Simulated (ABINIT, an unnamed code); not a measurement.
# CaF2 (Fluorite): one start, several treatments of the self-energy

Aim: compare treatments of exchange, screening and correlation for the gap of CaF2 (Fluorite).

Method: PBE and many-body steps on it, plane waves, in ABINIT 10.8.3.

Most raw output is cut from this account.

## Step 1: The structure

The structure is cubic, space group Fm-3m (No. 225). Conventional cell: a = 5.462 Å, b = 5.462 Å, c = 5.462 Å, α = 90.00°, β = 90.00°, γ = 90.00°. Nearest to Ca lie 8 F at 2.37 Å. F has 4 Ca at 2.37 Å nearest. Farther neighbours and most contacts between anions are not listed.

The cell and positions come from the Crystallography Open Database and are kept as given unless a step says otherwise.

## Step 2: Empty states on the mesh, 6×6×6 mesh, 385 bands

This step: ABINIT 10.8.3; DFT, PBE, plane waves, norm-conserving pseudopotentials.

The sums over transitions need many empty states on a uniform mesh; this step solves for them.

Input file run.abi:

```
acell 3*1.0 Angstrom
rprim 
  -0.000000000000 2.731000000000 2.731000000000
  2.731000000000 0.000000000000 2.731000000000
  2.731000000000 2.731000000000 -0.000000000000
ntypat 2
znucl 20 9
natom 3
typat 1 2 2
xred 
  0.000000000000 0.000000000000 0.000000000000
  0.250000000000 0.250000000000 0.250000000000
  0.750000000000 0.750000000000 0.750000000000
pp_dirpath "pseudos"
pseudos "Ca.upf, F.upf"
ecut 36
ngkpt 6 6 6
nshiftk 1
shiftk 0 0 0
kptopt 1
chksymbreak 0
irdden 1
istwfk *1
nband 385
prtvol 0
optdriver 6
gwr_task "HDIAGO"
paral_kgb 0
occopt 1
indata_prefix "in"
outdata_prefix "out"
tmpdata_prefix "tmp"
```

On the command line:

```
> OMP_NUM_THREADS=1 mpirun -n 4 abinit run.abi > log
```

Elapsed: 66 s, on 4 MPI ranks of Intel Xeon 6975P-C (Granite Rapids), shared host; peak memory 2 GiB; 4.3 min of CPU time.

Numbers from this step:

* gap: 7.332 eV
* k of the valence top: 0.5, 0.5, 0
* k of the conduction bottom: 0, 0, 0
* least direct gap: 7.585 eV
* k points computed: 16
* lowest point of the top converged band, above the valence top: 240.7299 eV

On this mesh the gap is 7.332 eV.

The density comes from a self-consistent run that is not shown.

## Step 3: Screening, 6×6×6 mesh, 161 bands, screening to 212.2 eV

The RPA dielectric matrix is built and inverted for each q.

This step: RPA screening on PBE, plane waves, norm-conserving pseudopotentials.

Changes to run.abi since step 2:

```diff
@@ -21,10 +21,11 @@
 chksymbreak 0
-irdden 1
 istwfk *1
-nband 385
-prtvol 0
-optdriver 6
-gwr_task "HDIAGO"
-paral_kgb 0
 occopt 1
+irdwfk 1
+optdriver 3
+nband 161
+ecuteps 7.8
+inclvkb 2
+awtr 1
+symchi 1
 indata_prefix "in"
```

It took 5.5 min on 4 MPI ranks; peak memory 2 GiB; 22 min of CPU time.

Numbers from this step:

```yaml
eps_infinity_with_local_fields_on_this_mesh_along_the_program_s_q_direction: 2.179
the_same_without_local_fields: 2.365
plasma_frequency: 28.50 eV
plane_waves_in_the_screening_matrix: 283
```

Local fields lower ε∞ by 8 %.

## Step 4: G0W0, Godby-Needs plasmon pole

The self-energy is evaluated for the states that the input lists, and the levels follow from it, in one-shot runs by the linearised quasiparticle equation.

This step: G0W0 on PBE, plane waves, norm-conserving pseudopotentials.

Changes to run.abi since step 3:

```diff
@@ -24,8 +24,17 @@
 irdwfk 1
-optdriver 3
+optdriver 4
 nband 161
+gwcalctyp 0
+ecutsigx 36
+symsigma 1
+nkptgw 2
+kptgw 
+  0.5000000000 0.5000000000 0.0000000000
+  0.0000000000 0.0000000000 0.0000000000
+bdgw 
+  10 14
+  10 15
 ecuteps 7.8
-inclvkb 2
-awtr 1
-symchi 1
+irdscr 1
+ppmodel 1
 indata_prefix "in"
```

Elapsed: 34 s, on 4 MPI ranks; peak memory 2 GiB; 2.2 min of CPU time.

Numbers from this step:

```
G0W0 gap on the points computed              : 10.34 eV
starting gap on the mesh                     : 7.332 eV
k of the valence top                         : 0.5, 0.5, 0
k of the conduction bottom                   : 0, 0, 0
Z at the valence top                         : 0.813
Z at the conduction bottom                   : 0.89
least direct G0W0 gap on the computed points : 10.66 eV
```

The gap on the mesh goes from 7.33 eV to 10.34 eV, a correction of +3.01 eV.

## Step 5: G0W0, Hybertsen-Louie plasmon pole

Changes to run.abi since step 4:

```diff
@@ -38,3 +38,3 @@
 irdscr 1
-ppmodel 1
+ppmodel 2
 indata_prefix "in"
```

The job ended after 35 s (4 MPI ranks; peak memory 1.9 GiB).

This step gave:

```
G0W0 gap on the points computed              : 10.98 eV
starting gap on the mesh                     : 7.332 eV
k of the valence top                         : 0.5, 0.5, 0
k of the conduction bottom                   : 0, 0, 0
Z at the valence top                         : 0.876
Z at the conduction bottom                   : 0.918
least direct G0W0 gap on the computed points : 11.29 eV
```

Against G0W0 in ABINIT (6×6×6 mesh, 161 bands, screening to 212.2 eV, Godby-Needs plasmon pole), the gap moves by +0.636 eV.

## Step 6: G0W0, Engel-Farid plasmon pole

Changes to run.abi since step 5:

```diff
@@ -38,3 +38,3 @@
 irdscr 1
-ppmodel 2
+ppmodel 4
 indata_prefix "in"
```

Run time: 19 s. Hardware: 4 MPI ranks; peak memory 1.9 GiB.

This step gave:

- G0W0 gap on the points computed: 10.46 eV
- starting gap on the mesh: 7.332 eV
- k of the valence top: 0.5, 0.5, 0
- k of the conduction bottom: 0, 0, 0
- least direct G0W0 gap on the computed points: 10.79 eV

Against G0W0 in ABINIT (6×6×6 mesh, 161 bands, screening to 212.2 eV, Godby-Needs plasmon pole), the gap moves by +0.124 eV.

## Step 7: One-shot Hartree-Fock

This step: one-shot Hartree-Fock on PBE, plane waves, norm-conserving pseudopotentials.

Changes to run.abi since step 6:

```diff
@@ -25,4 +25,4 @@
 optdriver 4
-nband 161
-gwcalctyp 0
+nband 16
+gwcalctyp 5
 ecutsigx 36
@@ -36,5 +36,4 @@
   10 15
-ecuteps 7.8
-irdscr 1
-ppmodel 4
+ixc_sigma 40
+fftgw 31
 indata_prefix "in"
```

Elapsed: 3.8 s, on 4 MPI ranks; peak memory 0.82 GiB; 14 s of CPU time.

This step gave:

* quasiparticle gap on the points computed: 19.08 eV
* starting gap on the mesh: 7.332 eV
* k of the valence top: 0.5, 0.5, 0
* k of the conduction bottom: 0, 0, 0
* least direct quasiparticle gap on the computed points: 19.36 eV

Against G0W0 in ABINIT (6×6×6 mesh, 161 bands, screening to 212.2 eV, Godby-Needs plasmon pole), the gap moves by +8.742 eV.

## Step 8: Screening, 6×6×6 mesh, 161 bands, screening to 212.2 eV

This step: RPA screening on PBE, plane waves, norm-conserving pseudopotentials.

Changes to run.abi since step 7:

```diff
@@ -24,16 +24,14 @@
 irdwfk 1
-optdriver 4
-nband 16
-gwcalctyp 5
-ecutsigx 36
-symsigma 1
-nkptgw 2
-kptgw 
-  0.5000000000 0.5000000000 0.0000000000
-  0.0000000000 0.0000000000 0.0000000000
-bdgw 
-  10 14
-  10 15
-ixc_sigma 40
-fftgw 31
+optdriver 3
+nband 161
+ecuteps 7.8
+inclvkb 2
+awtr 1
+symchi 1
+gwcalctyp 2
+nfreqre 16
+freqremax 40 eV
+nfreqim 8
+spmeth 1
+nomegasf 120
 indata_prefix "in"
```

It took 15 min on 4 MPI ranks; peak memory 2.3 GiB.

Numbers from this step:

```yaml
eps_infinity_with_local_fields_on_this_mesh_along_the_program_s_q_direction: 2.183
the_same_without_local_fields: 2.371
plasma_frequency: 28.50 eV
plane_waves_in_the_screening_matrix: 283
```

## Step 9: G0W0, contour deformation

This step: G0W0 on PBE, plane waves, norm-conserving pseudopotentials.

Changes to run.abi since step 8:

```diff
@@ -24,14 +24,16 @@
 irdwfk 1
-optdriver 3
+optdriver 4
 nband 161
+gwcalctyp 2
+ecutsigx 36
+symsigma 1
+nkptgw 2
+kptgw 
+  0.5000000000 0.5000000000 0.0000000000
+  0.0000000000 0.0000000000 0.0000000000
+bdgw 
+  10 14
+  10 15
 ecuteps 7.8
-inclvkb 2
-awtr 1
-symchi 1
-gwcalctyp 2
-nfreqre 16
-freqremax 40 eV
-nfreqim 8
-spmeth 1
-nomegasf 120
+irdscr 1
 indata_prefix "in"
```

Elapsed: 22 s, on 4 MPI ranks; peak memory 2.6 GiB.

This step gave:

- G0W0 gap on the points computed: 10.32 eV
- starting gap on the mesh: 7.332 eV
- k of the valence top: 0.5, 0.5, 0
- k of the conduction bottom: 0, 0, 0
- least direct G0W0 gap on the computed points: 10.63 eV

Against G0W0 in ABINIT (6×6×6 mesh, 161 bands, screening to 212.2 eV, Godby-Needs plasmon pole), the gap moves by −0.017 eV.

## Step 10: The runs together

Times are wall times on 4 MPI ranks of Intel Xeon 6975P-C (Granite Rapids), shared host, good to a factor of about two. A run's time includes the screening step that it read.

```csv
run,mesh,bands,screening cutoff (eV),DFT gap (eV),gap on the mesh (eV),direct (eV),ε∞ used,time
"G0W0, Godby-Needs plasmon pole",6×6×6,161,212.2,7.332,10.341,10.661,2.18,6 min
"G0W0, Hybertsen-Louie plasmon pole",6×6×6,161,212.2,7.332,10.977,11.295,2.18,6.1 min
"G0W0, Engel-Farid plasmon pole",6×6×6,161,212.2,7.332,10.465,10.789,2.18,5.8 min
one-shot Hartree-Fock,6×6×6,-,-,7.332,19.083,19.360,-,3.8 s
"G0W0, contour deformation",6×6×6,161,212.2,7.332,10.324,10.634,2.18,16 min
```

## Step 11: What came out

- G0W0, Godby-Needs plasmon pole: 10.341 eV
- G0W0, Hybertsen-Louie plasmon pole: 10.977 eV
- G0W0, Engel-Farid plasmon pole: 10.465 eV
- one-shot Hartree-Fock: 19.083 eV
- G0W0, contour deformation: 10.324 eV
- known limits: not at the basis limit

What this shows: G0W0, Hybertsen-Louie plasmon pole: +0.636 eV against G0W0, Godby-Needs plasmon pole. G0W0, Engel-Farid plasmon pole: +0.124 eV against G0W0, Godby-Needs plasmon pole. One-shot Hartree-Fock: +8.742 eV against G0W0, Godby-Needs plasmon pole. G0W0, contour deformation: −0.017 eV against G0W0, Godby-Needs plasmon pole. Bare exchange alone opens the gap to 19.08 eV; against G0W0, correlation takes back 8.74 eV. Bands and cutoff are finite, so the gap is not at the basis limit. The miss can reach some tenths of an eV and take either sign; the mesh is an error of its own. In the G0W0 runs levels were corrected at 2 k points alone, so a gap called «on the mesh» is the least over those, and an edge elsewhere would be missed.

[Paths, hosts, dates, memory and timing lines, banners, echoed tables and standing remarks are left out of the program output.]

[Logs are printed without paths, hosts, clocks, repeated set-up lines and the standing remarks that a program may print on its own settings, such as how far it seeks lower states.]

[Runs of the session that timed out or met a known fault of the program may be left out.]

[Hosts, paths, dates, database ids (printed as entryN), source tags and the programs' standing remarks are cut or masked in the printed files.]

[G0W0 gaps are taken among the corrected bands and points alone; a level outside them can change the order at an edge.]

[Where the unnamed code stands beside ABINIT at settings called matched, ABINIT's density can come from a denser mesh and the files from another edition; pairs whose starting gaps differed by over 0.03 eV were left out, so agreement reads better than it is.]
